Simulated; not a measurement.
# TiB2 (P6/mmm): phonons and vibrational spectra

Aim: the vibrations of TiB2 (P6/mmm), their spectra, and whether the structure is stable.

Method: DFT PBEsol, scalar-relativistic, plane waves, PAW; PAW set soft_1.

## 1. The starting structure

Symmetry: P6/mmm, No. 191, hexagonal system. The conventional cell has a = 3.029 Å, b = 3.029 Å, c = 3.228 Å, α = 90.00°, β = 90.00°, γ = 120.00°. Ti has 12 B at 2.38 Å nearest. Nearest to B lie 3 B at 1.75 Å and 6 Ti at 2.38 Å. Farther neighbours are not listed.

## 2. Bringing the structure to rest

Harmonic phonons are second derivatives at a point where the forces vanish, and they are wanted at zero stress, so atoms and cell are relaxed first.

Contents of input.yaml:

```yaml
crystal:
  lattice:
    - [3.0292, 0.0, 0.0]
    - [-1.5146, 2.6233641531, 0.0]
    - [0.0, 0.0, 3.2284]
  atoms:
    - { symbol: Ti, position: [0.0, 0.0, 0.0] }
    - { symbol: B, position: [0.3333333333, 0.6666666667, 0.5] }
    - { symbol: B, position: [0.6666666667, 0.3333333333, 0.5] }
kpoints:
  mp_grid: { grid: [21, 21, 16] }
hamiltonian:
  xc: pbesol
  pseudopotentials: { kind: paw, paw: { folder: soft_1 }, xc_functional: pbe }
scf:
  occupations: { method: gaussian, width: 0.1 }
output:
  forces: true
  stress: true
  eigenvalues: true
  write_density: true
  write_potential: true
  elf: true
  volumetric_format: npy
relax:
  adjacent_minimum: "off"
  f_tol: 0.005
  max_steps: 80
  cell: { stress_tol: 0.05 }
```

The run is started by

```bash
dft run input.yaml --threads 8 --pin off --max-ram 15360MiB --backend cpu --events-out ev --progress --plain --runs-dir out
```

Numbers of over 12 decimals in the logs are rounded to 6 here.

The program printed:

```text
Engine: dft, x86_64-unknown-linux-gnu
Pseudopotentials: kind: paw
Pseudopotential: Ti, paw, valence charge 12, recommended cutoff 420 eV (normal), soft_1/Ti.paw
Pseudopotential: B, paw, valence charge 3, recommended cutoff 420 eV (normal), soft_1/B.paw
Functional definition: PBEsol
  exchange = pbesol_x
  correlation = pbesol_c
Crystal: 3 atoms, lattice volume = 25.655 Å³
Basis set: ecut = 420 eV, 503 PW (Γ), exchange–correlation on 48×48×48 points (8 copies of the dense FFT grid, shifted against one another)
Bands: 13, of which v1, the nominal top of the filled ones, is band 9 counted from 1 (8 counted from 0)
Symmetry: 24 space group operations
Space group: P6/mmm (ITA 191), of the structure as read, at distance tolerance 2.9e-5 Å
k-points: 432 of 7056
Non-local potential: Ti, projectors of the file, l = 0: 3, l = 1: 2, l = 2: 3, l = 3: 1
Non-local potential: B, projectors of the file, l = 0: 2, l = 1: 2, l = 2: 1
PAW form: soft (Blöchl's): semilocal exchange-correlation on the pseudo side does not see the compensation charge
PAW frozen core: Ti, regenerated for the run's functional, and the local potential with it (the file was generated under x = pbe(κ = 0.804, μ = 0.219515), c = pbe(β = 0.066725))
PAW frozen core: B, regenerated for the run's functional, and the local potential with it (the file was generated under x = pbe(κ = 0.804, μ = 0.219515), c = pbe(β = 0.066725))
PAW one-centre angular grid: Ti, 590 points (default); XC on 64 Gauss nodes
PAW one-centre angular grid: B, 110 points (default); XC on 64 Gauss nodes
Initial density: superposition of atomic densities (chi_scale 0.1, normalization cell, long waves kept (reshape's long-wave potential 0.00 eV rms))
Initial wavefunctions: pseudopotential atomic-orbital guess
Functional: x = pbesol(κ = 0.804, μ = 0.123457), c = pbesol(β = 0.046)
SCF iter   1: F=—  HF=-2783.764844 eV  |F-HF|=—  |Δ(HF+E_count)|=         —  Δρ=1.06e-1  dr2=4.55e0  ethr=3.10e-3  ⟨swp⟩=4.3  Hψ=26831  notcnv=0
preconditioner: auto → none  [metal: Δε(μ)=0.010 eV  Ē_g=9.431 eV  σ=0.100 eV  W_gap=0.06  n_scr=8 (ndim 8)  ℏωp=23.2 eV  f_vac=0.000  D(μ)=0.39/eV (n_scr^D=0)  sad-step TF]
SCF iter   2: F=—  HF=-2783.154781 eV  |F-HF|=—  |Δ(HF+E_count)|=   6.10e-1  Δρ=7.03e-2  dr2=2.17e0  ethr=3.10e-3  ⟨swp⟩=2.0  Hψ=10766  notcnv=0
SCF iter   3: F=—  HF=-2782.622516 eV  |F-HF|=—  |Δ(HF+E_count)|=   5.32e-1  Δρ=8.82e-3  dr2=2.53e-2  ethr=3.10e-3  ⟨swp⟩=3.1  Hψ=11093  notcnv=0
SCF iter   4: F=—  HF=-2782.619767 eV  |F-HF|=—  |Δ(HF+E_count)|=   2.75e-3  Δρ=1.05e-3  dr2=2.28e-4  ethr=1.41e-4  ⟨swp⟩=2.0  Hψ=10720  notcnv=0
SCF iter   5: F=—  HF=-2782.619819 eV  |F-HF|=—  |Δ(HF+E_count)|=   5.25e-5  Δρ=3.10e-4  dr2=3.89e-5  ethr=1.27e-6  ⟨swp⟩=2.0  Hψ=7817  notcnv=0
SCF iter   6: F=—  HF=-2782.619809 eV  |F-HF|=—  |Δ(HF+E_count)|=   1.02e-5  Δρ=8.47e-5  dr2=2.34e-6  ethr=2.16e-7  ⟨swp⟩=2.3  Hψ=7962  notcnv=0
SCF iter   7: F=-2782.619808 eV  HF=-2782.619808 eV  |F-HF|=6.13e-9  |Δ(HF+E_count)|=   5.16e-7  Δρ=5.69e-6  dr2=7.05e-9  ethr=5.56e-10  ⟨swp⟩=5.5  Hψ=30362  notcnv=0
the search or the solves at the SCF's close seem to have found levels that the self-consistency loop had missed (the run counts 1). By its estimate they hold under 1e-12 electrons; where the run keeps them, the occupations were computed again with them
SCF 1 converged in 7 iterations: F = -2782.619808 eV  dr2 = 7.05e-9
  greatest PAW one-centre occupation: 0.998 electrons in one spin orbital (limit 2), on the Ti atom at site 0 (counted from 0), in its partial waves of l = 0
relax step   1: F+E_penalty+E_count = -2782.61980840 eV  Δ(F+E_penalty+E_count) = +0.000e0 eV  max|allowed force component| = 4.441e-16 eV/Å  Δτ_max = 0.0000 Å  P = -5.188 GPa  Ω = 25.655 Å³  (7 SCF iters, dr2 threshold 1.00e-7 eV, accepted)
Crystal: 3 atoms, lattice volume = 25.201 Å³
Initial density: handed on by an earlier stage of this run
Initial wavefunctions: those handed on with the density
iter 1 solved again at ethr=2.00e-5 eV; its pass at ethr=3.10e-3 eV (dr2=3.60e-3 eV) is discarded
SCF iter   1: F=—  HF=-2782.630914 eV  |F-HF|=—  |Δ(HF+E_count)|=         —  Δρ=2.69e-3  dr2=3.34e-3  ethr=2.00e-5  ⟨swp⟩=1.3  Hψ=35450  notcnv=0
preconditioner: auto → none  [metal: Δε(μ)=0.028 eV  Ē_g=8.260 eV  σ=0.100 eV  W_gap=0.16  n_scr=8 (ndim 8)  ℏωp=23.4 eV  f_vac=0.000  D(μ)=0.33/eV (n_scr^D=0)]
SCF iter   2: F=—  HF=-2782.630233 eV  |F-HF|=—  |Δ(HF+E_count)|=   6.81e-4  Δρ=9.75e-4  dr2=4.19e-4  ethr=1.86e-5  ⟨swp⟩=1.9  Hψ=6119  notcnv=0
SCF iter   3: F=—  HF=-2782.630146 eV  |F-HF|=—  |Δ(HF+E_count)|=   8.71e-5  Δρ=1.11e-4  dr2=1.30e-6  ethr=2.33e-6  ⟨swp⟩=2.1  Hψ=6659  notcnv=0
SCF iter   4: F=—  HF=-2782.630147 eV  |F-HF|=—  |Δ(HF+E_count)|=   1.37e-6  Δρ=1.91e-5  dr2=3.87e-8  ethr=7.21e-9  ⟨swp⟩=2.2  Hψ=8070  notcnv=0
iter 5 did not close the SCF: its close was put off for the readings that it lacked (scf_convergence_deferred on its scf_iter line)
SCF iter   5: F=-2782.630147 eV  HF=-2782.630147 eV  |F-HF|=1.43e-9  |Δ(HF+E_count)|=   2.10e-8  Δρ=3.38e-6  dr2=2.70e-9  ethr=2.15e-10  ⟨swp⟩=2.1  Hψ=9016  notcnv=0
SCF iter   6: F=-2782.630147 eV  HF=-2782.630147 eV  |F-HF|=9.09e-12  |Δ(HF+E_count)|=  1.54e-10  Δρ=2.93e-7  dr2=1.07e-11  ethr=1.50e-11  ⟨swp⟩=4.3  Hψ=25399  notcnv=0
SCF 2 converged in 6 iterations: F = -2782.630147 eV  dr2 = 1.07e-11
relax step   2: F+E_penalty+E_count = -2782.63014708 eV  Δ(F+E_penalty+E_count) = -1.034e-2 eV  max|allowed force component| = 3.022e-16 eV/Å  Δτ_max = 0.0000 Å  P = -1.056 GPa  Ω = 25.201 Å³  energy of the carried Pulay correction = +3.886e-4 eV  (6 SCF iters, dr2 threshold 3.00e-7 eV, accepted)
Crystal: 3 atoms, lattice volume = 25.099 Å³
iter 1 solved again at ethr=3.55e-6 eV; its pass at ethr=3.10e-3 eV (dr2=6.39e-4 eV) is discarded
SCF iter   1: F=—  HF=-2782.630861 eV  |F-HF|=—  |Δ(HF+E_count)|=         —  Δρ=1.27e-3  dr2=6.48e-4  ethr=3.55e-6  ⟨swp⟩=1.4  Hψ=32947  notcnv=0
preconditioner: auto → none  [metal: Δε(μ)=0.029 eV  Ē_g=8.264 eV  σ=0.100 eV  W_gap=0.16  n_scr=8 (ndim 8)  ℏωp=23.4 eV  f_vac=0.000  D(μ)=0.32/eV (n_scr^D=0)]
SCF iter   2: F=—  HF=-2782.630727 eV  |F-HF|=—  |Δ(HF+E_count)|=   1.34e-4  Δρ=4.62e-4  dr2=9.01e-5  ethr=3.55e-6  ⟨swp⟩=1.8  Hψ=6026  notcnv=0
SCF iter   3: F=—  HF=-2782.630703 eV  |F-HF|=—  |Δ(HF+E_count)|=   2.35e-5  Δρ=2.95e-5  dr2=9.47e-8  ethr=5.01e-7  ⟨swp⟩=2.3  Hψ=7120  notcnv=0
iter 4 did not close the SCF: its close was put off for the readings that it lacked (scf_convergence_deferred on its scf_iter line)
SCF iter   4: F=-2782.630703 eV  HF=-2782.630703 eV  |F-HF|=3.87e-11  |Δ(HF+E_count)|=   3.80e-8  Δρ=6.32e-6  dr2=4.02e-9  ethr=5.26e-10  ⟨swp⟩=2.3  Hψ=8013  notcnv=0
iter 5 did not close the SCF: its close was put off for the readings that it lacked (scf_convergence_deferred on its scf_iter line)
SCF iter   5: F=-2782.630703 eV  HF=-2782.630703 eV  |F-HF|=2.27e-12  |Δ(HF+E_count)|=  8.04e-10  Δρ=5.92e-7  dr2=2.21e-11  ethr=2.23e-11  ⟨swp⟩=2.5  Hψ=9088  notcnv=0
SCF iter   6: F=-2782.630703 eV  HF=-2782.630703 eV  |F-HF|=4.55e-13  |Δ(HF+E_count)|=  7.73e-12  Δρ=9.06e-8  dr2=1.48e-12  ethr=1.00e-12  ⟨swp⟩=3.7  Hψ=21295  notcnv=0
SCF 3 converged in 6 iterations: F = -2782.630703 eV  dr2 = 1.48e-12
relax step   3: F+E_penalty+E_count = -2782.63070302 eV  Δ(F+E_penalty+E_count) = -5.559e-4 eV  max|allowed force component| = 2.837e-16 eV/Å  Δτ_max = 0.0000 Å  P = +0.141 GPa  Ω = 25.099 Å³  energy of the carried Pulay correction = +4.856e-4 eV  (6 SCF iters, dr2 threshold 3.00e-7 eV, accepted)
[...]
relax step   4: F+E_penalty+E_count = -2782.63070522 eV  Δ(F+E_penalty+E_count) = -2.193e-6 eV  max|allowed force component| = 2.405e-16 eV/Å  Δτ_max = 0.0000 Å  P = +0.000 GPa  Ω = 25.110 Å³  energy of the carried Pulay correction = +4.746e-4 eV  (6 SCF iters, dr2 threshold 1.33e-7 eV, accepted)
Initial wavefunctions: pseudopotential atomic-orbital guess (no wavefunctions were taken with the density)
iter 1 solved again at ethr=1.73e-9 eV; its pass at ethr=3.10e-3 eV (dr2=3.11e-7 eV) is discarded
SCF iter   1: F=—  HF=-2782.630252 eV  |F-HF|=—  |Δ(HF+E_count)|=         —  Δρ=4.21e-5  dr2=4.83e-8  ethr=1.73e-9  ⟨swp⟩=3.1  Hψ=44128  notcnv=0
preconditioner: auto → none  [metal: Δε(μ)=0.030 eV  Ē_g=8.249 eV  σ=0.100 eV  W_gap=0.17  n_scr=8 (ndim 8)  ℏωp=23.4 eV  f_vac=0.000  D(μ)=0.32/eV (n_scr^D=0)]
SCF iter   2: F=—  HF=-2782.630252 eV  |F-HF|=—  |Δ(HF+E_count)|=   9.10e-7  Δρ=2.11e-5  dr2=1.19e-8  ethr=2.68e-10  ⟨swp⟩=2.0  Hψ=8472  notcnv=0
SCF iter   3: F=—  HF=-2782.630252 eV  |F-HF|=—  |Δ(HF+E_count)|=   2.74e-8  Δρ=1.18e-6  dr2=1.00e-10  ethr=6.64e-11  ⟨swp⟩=2.1  Hψ=7965  notcnv=0
iter 4 did not close the SCF: its close was put off for the readings that it lacked (scf_convergence_deferred on its scf_iter line)
SCF iter   4: F=-2782.630252 eV  HF=-2782.630252 eV  |F-HF|=4.55e-13  |Δ(HF+E_count)|=  4.14e-11  Δρ=1.35e-7  dr2=1.31e-12  ethr=1.00e-12  ⟨swp⟩=2.3  Hψ=8874  notcnv=0
iter 5 did not close the SCF: its close was put off for the readings that it lacked (scf_convergence_deferred on its scf_iter line)
SCF iter   5: F=-2782.630252 eV  HF=-2782.630252 eV  |F-HF|=9.09e-13  |Δ(HF+E_count)|=  9.09e-13  Δρ=2.77e-8  dr2=8.39e-14  ethr=1.00e-12  ⟨swp⟩=1.0  Hψ=5616  notcnv=0
iter 6 did not close the SCF: its close was put off for the readings that it lacked (scf_convergence_deferred on its scf_iter line)
SCF iter   6: F=-2782.630252 eV  HF=-2782.630252 eV  |F-HF|=1.36e-12  |Δ(HF+E_count)|=    0.00e0  Δρ=3.58e-9  dr2=1.57e-15  ethr=1.00e-12  ⟨swp⟩=1.0  Hψ=5616  notcnv=0
iter 7 did not close the SCF: its close was put off for the readings that it lacked (scf_convergence_deferred on its scf_iter line)
SCF iter   7: F=-2782.630252 eV  HF=-2782.630252 eV  |F-HF|=9.09e-13  |Δ(HF+E_count)|=    0.00e0  Δρ=4.12e-10  dr2=2.33e-17  ethr=1.00e-12  ⟨swp⟩=1.0  Hψ=5616  notcnv=0
SCF iter   8: F=-2782.630252 eV  HF=-2782.630252 eV  |F-HF|=0.00e0  |Δ(HF+E_count)|=    0.00e0  Δρ=6.65e-11  dr2=6.99e-19  ethr=1.00e-12  ⟨swp⟩=1.1  Hψ=12998  notcnv=0
SCF 5 converged in 8 iterations: F = -2782.630252 eV  dr2 = 6.99e-19
relax step   5: F+E_penalty+E_count = -2782.63025153 eV  Δ(F+E_penalty+E_count) = +4.537e-4 eV  max|allowed force component| = 2.405e-16 eV/Å  Δτ_max = 0.0000 Å  P = -0.013 GPa  Ω = 25.110 Å³  stress off target by 1.38e-2 GPa  SCF on the basis re-selected at this cell (its energy is not comparable with the rows above)  (8 SCF iters)
basis re-selected at this cell: Δ(F+E_penalty+E_count) = +4.537e-4 eV, ΔP = -0.013 GPa vs the last step (what re-selecting the basis moved, of the pressure what is left beyond the Pulay correction that the steps carried, after the strain that the cell walked since its last selection, with what the two solves' SCF thresholds leave and, on support functions, any second-order correction that the steps lacked; it is no m [...]
SCF converged after 8 iterations
Free energy (F): -2782.630252 eV
Harris-Foulkes:  -2782.630252 eV  (|F-HF|=0.00e0)
Internal energy: -2782.628640 eV  (E = F + TS)
E sigma→0 (E₀):  -2782.629446 eV
Entropy (-TS):   -0.001612 eV (-0.537 meV/atom)
Fermi energy:    15.395358 eV
--- Per-component energies (eV) ---
  E_band       = -88.867315
  E_kinetic    = 384.683858
  E_local      = -828.845994  (includes V_loc(G=0)·N_el)
  E_nonlocal   = 77.205182
  E_hartree    = 341.447559
  E_xc         = -183.851938
  E_vxc        = -226.495102  (∫ρ·V_xc dr)
  E_paw        = -1167.225003  (= ΣΔE_a)
  E_vpaw       = -178.310298  (= ΣTr[D̂ρ^β])
  E_aug_tail   = -0.000080  (compensation charges beyond the density's cutoff)
  E_ewald      = -1406.211031
  E_core_change = 0.168806  (= ΣΔE_core)
  E_smearing   = -0.001612  (= −TS)
  E_closure    = 0.000000  (closes the sum)
  Σ components = -2782.630252   (vs F -2782.630252, Δ=0.00e0)
--- Forces (eV/Å), atoms counted from 1 ---
  atom   1  Ti    -0.00000000     0.00000000     0.00000000
  atom   2  B     -0.00000000    -0.00000000    -0.00000000
  atom   3  B      0.00000000     0.00000000     0.00000000
  max |Σ_I F_I| component: 5.55e-17 eV/Å
--- Stress (GPa, compression-positive) ---
       -0.012595      -0.000000       0.000000
        0.000000      -0.012595      -0.000000
        0.000000      -0.000000      -0.013828
  P = ⅓ Tr σ = -0.0130 GPa (-0.130 kbar)
--- Band table (eV; the first three rows and the last of 432) ---
  k-point 0: bands = [... 5 lower, 12.6456, 12.6456, 13.1539, 13.1788, 17.3310, 17.3310, 19.2038, 19.2038]
  k-point 1: bands = [... 5 lower, 12.3645, 12.6886, 12.6886, 13.9134, 17.1778, 17.1778, 19.1069, 19.1069]
  k-point 2: bands = [... 5 lower, 11.5219, 12.8169, 12.8169, 14.6029, 16.8087, 16.8087, 18.8283, 18.8283]
  k-point 431: bands = [... 5 lower, 6.7275, 9.6192, 12.1369, 12.1369, 18.0080, 19.8278, 19.8278, 20.0205]
--- Relaxed structure (4 steps of the walk, 4 accepted, 1 SCFs on fresh bases) ---
  F+E_penalty+E_count = -2782.63025153 eV   max|allowed force component| = 2.405e-16 eV/Å   (the final SCF, on the basis selected at the relaxed cell)
  cell:  # Å, volume = 25.1103 Å³
    - [3.017304, 0.0, 0]
    - [-1.508652, 2.613062, 0]
    - [0, 0, 3.184812]
  atoms:
    - { symbol: Ti, position: [0, 0, 0] }
    - { symbol: B, position: [0.333333, 0.666667, 0.5] }
    - { symbol: B, position: [0.666667, 0.333333, 0.5] }
```

Wall time 10 s (8 threads of Intel Xeon at 2.70GHz, shared host); peak memory 0.54 GiB; 61 s of CPU time.

Step by step:

| step | energy less that of the first step (eV) | largest force component (eV/Å) | pressure (GPa) | volume (Å³) |
| --- | --- | --- | --- | --- |
| 1 | 0.0000 | 0.0000 | -5.19 | 25.66 |
| 2 | -0.0103 | 0.0000 | -1.06 | 25.20 |
| 3 | -0.0109 | 0.0000 | 0.14 | 25.10 |
| 4 | -0.0109 | 0.0000 | 0.00 | 25.11 |
| 5* | -0.0104 | 0.0000 | -0.01 | 25.11 |

Relaxation steps marked * repeat the geometry before them on a plane-wave basis chosen anew for their cell, so energy and pressure can jump there.

The run keeps the 24 symmetry operations that it works with, so distortions that break them were not tested.

| conventional cell, symmetrised | before | after | change |
| --- | --- | --- | --- |
| a (Å) | 3.029 | 3.017 | -0.4 % |
| b (Å) | 3.029 | 3.017 | -0.4 % |
| c (Å) | 3.228 | 3.185 | -1.4 % |
| volume (Å³/atom) | 8.55 | 8.37 | -2.1 % |

The relaxed structure:

```xyz
3
Lattice="3.0173 0.0000 0.0000 -1.5087 2.6131 0.0000 0.0000 0.0000 3.1848" Properties=species:S:1:pos:R:3 pbc="T T T"
Ti    0.0000    0.0000    0.0000
B     0.0000    1.7420    1.5924
B     1.5087    0.8710    1.5924
```

This step gave:

```yaml
pressure: -0.01301 GPa
volume_per_atom: 8.370 Å³
gap_on_the_k_mesh: 0 eV
```

Electrostatic potential energy in the ab plane at fractional z = 0.500, with atoms of B within 0.2 Å of it. With pseudopotentials it is smooth inside the atoms' cores, unlike the true potential.

Ten even steps from '0' (-28 eV) to '9' (15 eV):
```
9999987667899999
9999864346899999
9997410014799999
9984100014899999
9861000016899999
8740000047888788
8630000368764467
8641114686411146
8764467863000036
8887888740000047
9999998610000168
9999998410001489
9999997410014799
9999998643468999
9999998766789999
9999998888899999
```
Columns run along a (3.0 Å; values clipped at the 3rd and 97th percentile), rows up along b (3.0 Å). Atoms in or near the plane, at fractional coordinates: B at (0.33, 0.67), B at (0.67, 0.33).

ELF in the ab plane at fractional z = 0.500, with atoms of B within 0.2 Å of it. It is the smooth field of the valence electrons, not physical close to the nuclei.

Ten even steps from '0' (0.00) to '9' (0.86):
```
2235789999875322
3356777777765332
4566543345665433
6775200025776555
7874000047877667
9973000379987678
9973003799975579
9974247999742479
9975579997300379
9876789973000379
7766778740000478
6555677520002577
4334566543345665
3233567777777653
2223578999987532
2234679999976432
```
Columns run along a (3.0 Å), rows up along b (3.0 Å). Atoms in or near the plane, at fractional coordinates: B at (0.33, 0.67), B at (0.67, 0.33).

Valence density in the ab plane at fractional z = 0.500, with atoms of B within 0.2 Å of it. It is the smooth field of the valence electrons, not physical close to the nuclei.

Ten even steps from '0' (0.19 e/Å³) to '9' (0.86 e/Å³):
```
0012368998632100
0123579997532100
1235788887532111
2357765677532222
4678633687643333
6898535898665556
8998668998877778
9998789999987899
8877778899866899
6655566898535898
4333346786336876
2222235776567753
1111235788887532
0001235799975321
0001236899863210
0001246898642100
```
Columns run along a (3.0 Å), rows up along b (3.0 Å). Atoms in or near the plane, at fractional coordinates: B at (0.33, 0.67), B at (0.67, 0.33).

In this step the volume went from 8.55 to 8.37 Å³/atom.

## 3. Tight relaxation

Phonons need a cell at rest on their own settings, so the relaxation is repeated with tight tolerances on forces and stress, using the mesh and the filling of the phonon run that follows.

input.yaml, the sections that differ from step 2:

```yaml
crystal:
  lattice:
    - [3.017303773, 0.0, 0.0]
    - [-1.5086518865, 2.6130617184, 0.0]
    - [0.0, 0.0, 3.1848120722]
  atoms:
    - { symbol: Ti, position: [0.0, 0.0, 0.0] }
    - { symbol: B, position: [0.3333333333, 0.6666666667, 0.5] }
    - { symbol: B, position: [0.6666666667, 0.3333333333, 0.5] }
scf:
  occupations: { method: methfessel_paxton, width: 0.2 }
output:
  forces: true
  stress: true
  eigenvalues: true
relax:
  adjacent_minimum: "off"
  f_tol: 0.001
  max_steps: 60
  cell: { stress_tol: 0.01 }
# kpoints, hamiltonian: as in step 2
```

The program printed:

```text
[...]
Crystal: 3 atoms, lattice volume = 25.110 Å³
Basis set: ecut = 420 eV, 503 PW (Γ), exchange–correlation on 48×48×48 points (8 copies of the dense FFT grid, shifted against one another)
Bands: 13, of which v1, the nominal top of the filled ones, is band 9 counted from 1 (8 counted from 0)
Symmetry: 24 space group operations
[...]
k-points: 432 of 7056
[...]
k-point 431: bands = [... 5 lower, 6.7282, 9.6200, 12.1379, 12.1379, 18.0091, 19.8292, 19.8292, 20.0218]
--- Relaxed structure (2 steps of the walk, 2 accepted, 1 SCFs on fresh bases) ---
[...]
cell:  # Å, volume = 25.1087 Å³
    - [3.017255, 0.0, 0.0]
    - [-1.508628, 2.613020, 0.0]
    - [0.0, 0.0, 3.184710]
  atoms:
    - { symbol: Ti, position: [0, 0, 0.0] }
    - { symbol: B, position: [0.333333, 0.666667, 0.5] }
    - { symbol: B, position: [0.666667, 0.333333, 0.5] }
[key lines of the parts left out:]
SCF converged after 3 iterations
Free energy (F): -2782.629281 eV
Fermi energy:    15.393668 eV
P = ⅓ Tr σ = -0.0062 GPa (-0.062 kbar)
```

The job ended after 5.5 s (8 threads; peak memory 0.53 GiB).

Little changed from the start: no atom moved by 0.005 Å and no cell edge by 0.1 %.

Numbers from this step:

| Property | Result |
| --- | --- |
| pressure | -0.006222 GPa |

The forces vanish by symmetry and the pressure is -0.006 GPa, within the tolerances set. The cell now holds 8.37 Å³/atom.

(Part 1 of 2 ends here.)

[Logs are printed without paths, hosts, clocks, repeated set-up lines and the standing remarks that a program may print on its own settings, such as how far it seeks lower states.]

[Hosts, paths, dates, database ids (printed as entryN), source tags and the programs' standing remarks are cut or masked in the printed files.]
